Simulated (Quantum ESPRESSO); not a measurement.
# ZnCr2S4 (Kalininite): which magnetic order is lowest, part 3 of 3

Wanted: the moments of ZnCr2S4 (Kalininite) and the energy of each order that was tried.

Quantum ESPRESSO 7.5; PBE with U = 3.5 eV on Cr d (ortho-atomic projectors); plane waves with GBRV 1.5 PBE potentials, no spin-orbit coupling.

So far, absolute magnetization (μB): step 2 (run 1 (ferro ++++)) 14.7; step 3 (start 2: antiferro ++−−) 14.1; step 4 (run 3, typed as ferri +++−) 14.3.

## 5. An input with a fault

As a test, an input with a fault in it is run.

pw.in

```
&CONTROL
  calculation = 'scf'
  prefix = 'pwscf'
  outdir = './tmp'
  pseudo_dir = './pseudo'
  disk_io = 'nowf'
/
&SYSTEM
  ibrav = 0
  nat = 14
  ntyp = 3
  ecutwfc = 40
  ecutrho = 280
  nbnd = 97
  occupations = 'smearing'
  smearing = 'fd'
  degauss = 0.00734986
  nspin = 2
  starting_magnetization(1) = 0
  starting_magnetization(2) = 0.2143
  starting_magnetization(3) = 0
/
&ELECTRONS
  conv_thr = 2.8d-08
  electron_maxstep = 75
  mixing_beta = 0.3
/
ATOMIC_SPECIES
Zn     65.3800 zn_pbe_v1.uspp.F.UPF
Cr     51.9961 cr_pbe_v1.5.uspp.F.UPF
S      32.0600 s_pbe_v1.4.uspp.F.UPF
CELL_PARAMETERS angstrom
   0.0000000000    4.9930000000    4.9930000000
   4.9930000000    0.0000000000    4.9930000000
   4.9930000000    4.9930000000    0.0000000000
ATOMIC_POSITIONS crystal
Zn      0.0000000000    0.0000000000    0.0000000000
Zn      0.2500000000    0.2500000000    0.2500000000
Cr      0.6250000000    0.6250000000    0.6250000000
Cr      0.1250000000    0.6250000000    0.6250000000
Cr      0.6250000000    0.6250000000    0.1250000000
Cr      0.6250000000    0.1250000000    0.6250000000
S       0.3842000000    0.3842000000    0.3842000000
S       0.4026000000    0.8658000000    0.8658000000
S       0.3842000000    0.3842000000    0.8474000000
S       0.8658000000    0.4026000000    0.8658000000
S       0.8474000000    0.3842000000    0.3842000000
S       0.8658000000    0.8658000000    0.8658000000
S       0.3842000000    0.8474000000    0.3842000000
S       0.8658000000    0.8658000000    0.4026000000
K_POINTS automatic
1 1 1 0 0 0
HUBBARD {ortho-atomic}
U Cr-3d 3.5000
```

Run with:

```sh
$ OMP_NUM_THREADS=1 mpirun -n 2 pw.x -in pw.in > pw.out
```

What it wrote:

```text
[banner, memory and clock lines left out]
Program PWSCF v.7.5 starts

     Message from routine setup:
     using ibrav=0 with symmetry is DISCOURAGED, use correct ibrav instead

     bravais-lattice index     =            0
     lattice parameter (alat)  =      13.3437  a.u.
     unit-cell volume          =    1680.0078 (a.u.)^3
     number of atoms/cell      =           14
     number of atomic types    =            3
     number of electrons       =       144.00
     number of Kohn-Sham states=           97
     kinetic-energy cutoff     =      40.0000  Ry
     charge density cutoff     =     280.0000  Ry
     scf convergence threshold =      2.8E-08
     mixing beta               =       0.3000
     number of iterations used =            8  plain     mixing
     Exchange-correlation=  SLA  PW   PBX  PBC
                           (   1   4   3   4   0   0   0)
     Hubbard projectors: ortho-atomic
     Hubbard parameters of DFT+U (Dudarev formulation) in eV:
     U(Cr-3d) =  3.5000

     Internal variables: lda_plus_u =T, lda_plus_u_kind = 0

     Internal variables: orbital_resolved =F, hub_pot_fix =F, apply_U = F

     [... lines left out ...]
     PseudoPot. # 1 for Zn read from file:
     zn_pbe_v1.uspp.F.UPF
     Pseudo is Ultrasoft, Zval = 20.0

     PseudoPot. # 2 for Cr read from file:
     cr_pbe_v1.5.uspp.F.UPF
     Pseudo is Ultrasoft + core correction, Zval = 14.0

     PseudoPot. # 3 for S  read from file:
     s_pbe_v1.4.uspp.F.UPF
     Pseudo is Ultrasoft + core correction, Zval =  6.0

     atomic species   valence    mass     pseudopotential
     Zn               20.00    65.38000     Zn( 1.00)
     Cr               14.00    51.99610     Cr( 1.00)
     S                 6.00    32.06000     S ( 1.00)

     Starting magnetic structure
     atomic species   magnetization
     Zn              0.000
     Cr              0.214
     S               0.000

     48 Sym. Ops., with inversion, found (24 have fractional translation)

   Cartesian axes

     site n.     atom                  positions (alat units)
         1        Zn     tau(   1) = (   0.0000000   0.0000000   0.0000000  )
         2        Zn     tau(   2) = (   0.3535534   0.3535534   0.3535534  )
         3        Cr     tau(   3) = (   0.8838835   0.8838835   0.8838835  )
         4        Cr     tau(   4) = (   0.8838835   0.5303301   0.5303301  )
         5        Cr     tau(   5) = (   0.5303301   0.5303301   0.8838835  )
         6        Cr     tau(   6) = (   0.5303301   0.8838835   0.5303301  )
         7        S      tau(   7) = (   0.5433409   0.5433409   0.5433409  )
         8        S      tau(   8) = (   1.2244261   0.8968942   0.8968942  )
         9        S      tau(   9) = (   0.8708727   0.8708727   0.5433409  )
        10        S      tau(  10) = (   0.8968942   1.2244261   0.8968942  )
        11        S      tau(  11) = (   0.5433409   0.8708727   0.8708727  )
        12        S      tau(  12) = (   1.2244261   1.2244261   1.2244261  )
        13        S      tau(  13) = (   0.8708727   0.5433409   0.8708727  )
        14        S      tau(  14) = (   0.8968942   0.8968942   1.2244261  )

     number of k points=     1  Fermi-Dirac smearing, width (Ry)=  0.0073

     Dense  grid:   133019 G-vectors     FFT dimensions: (  72,  72,  72)

     Smooth grid:    57313 G-vectors     FFT dimensions: (  60,  60,  60)

     Check: negative core charge=   -0.000003
     Generating pointlists ...
     new r_m :   0.1356 (alat units)  1.8094 (a.u.) for type    1
     new r_m :   0.1407 (alat units)  1.8772 (a.u.) for type    2
     new r_m :   0.1356 (alat units)  1.8094 (a.u.) for type    3

     Initial potential from superposition of free atoms

     starting charge     139.9994, renormalised to     144.0000

     negative rho (up, down):  3.602E-03 2.322E-03

     STARTING HUBBARD OCCUPATIONS:

[...]
[... lines left out ...]
     ------------------------ ATOM    6 ------------------------
     Tr[ns(  6)] (up, down, total) =   3.40000  0.00000  3.40000
     Atomic magnetic moment for atom   6 =   3.40000
     [... lines left out ...]
     Number of occupied Hubbard levels =   13.6000

     Atomic wfc used for Hubbard projectors are orthogonalized

     Starting wfcs are   98 randomized atomic wfcs

     Self-consistent Calculation

     iteration #  1     ecut=    40.00 Ry     beta= 0.30
     Davidson diagonalization with overlap
     ethr =  1.00E-02,  avg # of iterations =  7.5

     =================== HUBBARD OCCUPATIONS ===================
     ------------------------ ATOM    3 ------------------------
     Tr[ns(  3)] (up, down, total) =   4.89388  3.09689  7.99076
     Atomic magnetic moment for atom   3 =   1.79699
     [... lines left out ...]
     ------------------------ ATOM    4 ------------------------
     Tr[ns(  4)] (up, down, total) =   4.89388  3.09689  7.99076
     Atomic magnetic moment for atom   4 =   1.79699
     [... lines left out ...]
     ------------------------ ATOM    5 ------------------------
     Tr[ns(  5)] (up, down, total) =   4.89388  3.09689  7.99076
     Atomic magnetic moment for atom   5 =   1.79699
     [... lines left out ...]
     ------------------------ ATOM    6 ------------------------
     Tr[ns(  6)] (up, down, total) =   4.89388  3.09689  7.99076
     Atomic magnetic moment for atom   6 =   1.79699
     [... lines left out ...]
     Number of occupied Hubbard levels =   31.9631

     negative rho (up, down):  1.011E-03 2.078E-03

     total energy              =   -1709.03724156 Ry
     estimated scf accuracy    <     246.25651401 Ry

     total magnetization       =     8.00 Bohr mag/cell
     absolute magnetization    =     9.27 Bohr mag/cell

     [... further iterations left out ...]

     iteration # 26     ecut=    40.00 Ry     beta= 0.30
     Davidson diagonalization with overlap
     ethr =  9.10E-11,  avg # of iterations =  2.0

     negative rho (up, down):  0.000E+00 1.454E-02

     Magnetic moment per site  (integrated on atomic sphere of radius R)
     atom   1 (R=0.136)  charge= 18.0770  magn=  0.0107
     atom   2 (R=0.136)  charge= 18.0770  magn=  0.0107
     atom   3 (R=0.141)  charge= 11.9086  magn=  2.9929
     atom   4 (R=0.141)  charge= 11.9086  magn=  2.9929
     atom   5 (R=0.141)  charge= 11.9086  magn=  2.9929
     atom   6 (R=0.141)  charge= 11.9086  magn=  2.9929
     atom   7 (R=0.136)  charge=  3.9678  magn= -0.1814
     atom   8 (R=0.136)  charge=  3.9678  magn= -0.1814
     atom   9 (R=0.136)  charge=  3.9678  magn= -0.1814
     atom  10 (R=0.136)  charge=  3.9678  magn= -0.1814
     atom  11 (R=0.136)  charge=  3.9678  magn= -0.1814
     atom  12 (R=0.136)  charge=  3.9678  magn= -0.1814
     atom  13 (R=0.136)  charge=  3.9678  magn= -0.1814
     atom  14 (R=0.136)  charge=  3.9678  magn= -0.1814

     End of self-consistent calculation

     =================== HUBBARD OCCUPATIONS ===================
     ------------------------ ATOM    3 ------------------------
     Tr[ns(  3)] (up, down, total) =   3.94812  0.52097  4.46909
     Atomic magnetic moment for atom   3 =   3.42715
     [... lines left out ...]
     ------------------------ ATOM    4 ------------------------
     Tr[ns(  4)] (up, down, total) =   3.94812  0.52097  4.46909
     Atomic magnetic moment for atom   4 =   3.42715
     [... lines left out ...]
     ------------------------ ATOM    5 ------------------------
     Tr[ns(  5)] (up, down, total) =   3.94812  0.52097  4.46909
     Atomic magnetic moment for atom   5 =   3.42715
     [... lines left out ...]
     ------------------------ ATOM    6 ------------------------
     Tr[ns(  6)] (up, down, total) =   3.94812  0.52097  4.46909
     Atomic magnetic moment for atom   6 =   3.42715
     [... lines left out ...]
     Number of occupied Hubbard levels =   17.8764

     [... lines left out ...]
     the Fermi energy is     9.3289 ev

!    total energy              =   -1817.71505189 Ry
     estimated scf accuracy    <       0.00000002 Ry
     smearing contrib. (-TS)   =      -0.00049516 Ry
     internal energy E=F+TS    =   -1817.71455673 Ry

     The total energy is F=E-TS. E is the sum of the following terms:
     one-electron contribution =   -1351.24450469 Ry
     hartree contribution      =     725.76519377 Ry
     xc contribution           =    -243.09109433 Ry
     ewald contribution        =    -949.66606547 Ry
     Hubbard energy            =       0.52191398 Ry

     total magnetization       =    11.99 Bohr mag/cell
     absolute magnetization    =    15.70 Bohr mag/cell

     convergence has been achieved in  26 iterations
```

It took 1.8 min on 2 MPI ranks of Arm Neoverse V2, shared host; peak memory 0.68 GiB.

Convergence was reached, yet the input spoils the result.

The fault in the input: one k-point for a small cell.

Side by side:

```
                   quantity  this run  same start on sound input  difference
        largest moment (μB)    2.9929                     2.9319      0.0610
         magnetization (μB)    11.992                         12    -0.00800
absolute magnetization (μB)    15.702                     14.726       0.976
```

The two runs differ clearly in the absolute magnetization: 15.7 μB against 14.7 μB.

## 6. Ranking

An order is kept where moments of 0.15 μB or more survive with the typed signs; meshes match where a doubled cell samples the same k points as the first cell.

Ferrimagnetic means that a moment over 0.15 μB on a transition or rare-earth metal, induced ones included, opposes the net moment. Orders:

```
         start        final state  typed order kept  energy over the lowest (meV a seeded atom)  largest site moment (μB)  net moment (μB a cell of the first run)  mesh matched  CPU time (s)
    ferro ++++      ferromagnetic               yes                                           0                     2.932                                       12           yes         714.8
antiferro ++--  antiferromagnetic               yes                                       38.68                     2.876                                        0           yes          1611
    ferri +++-      ferrimagnetic               yes                                       29.05                     2.904                                        6           yes          1222
```

## 7. Occupations of the corrected shells in the lowest state

Occupations of the Hubbard shells:

```
block  type  shell  spin  electrons             occupation numbers
    3    Cr     3d    up      3.837  0.451 0.451 0.973 0.981 0.981
    3    Cr     3d  down     0.5279  0.035 0.038 0.038 0.209 0.209
    4    Cr     3d    up      3.837  0.451 0.451 0.973 0.981 0.981
    4    Cr     3d  down     0.5279  0.035 0.038 0.038 0.209 0.209
    5    Cr     3d    up      3.837  0.451 0.451 0.973 0.981 0.981
    5    Cr     3d  down     0.5279  0.035 0.038 0.038 0.209 0.209
    6    Cr     3d    up      3.837  0.451 0.451 0.973 0.981 0.981
    6    Cr     3d  down     0.5279  0.035 0.038 0.038 0.209 0.209
```

## 8. Results

| Item | Value |
| --- | --- |
| lowest state found | ferromagnetic (from ferro ++++) |
| largest site moment | 2.93 μB |
| next state with moments | ferrimagnetic, 29.0 meV a seeded atom higher |

**Reading.** This is the lowest of 3 collinear or spinless starts, no proof of the ground state. Energies are free energies at an electronic temperature of 1160 K, which lowers moments and differences where the moments are itinerant.

[Logs and program files are shortened in this print: banners, set-up blocks, solver, clock and traceback lines can be left out without a mark of their own.]

[Logs are printed without paths, hosts, clocks, repeated set-up lines and the standing remarks that a program may print on its own settings, such as how far it seeks lower states.]

[Hosts, paths, dates, database ids (printed as entryN), source tags and the programs' standing remarks are cut or masked in the printed files.]

[Where a cell is said to come from a database of computed structures, the database is the Materials Project.]
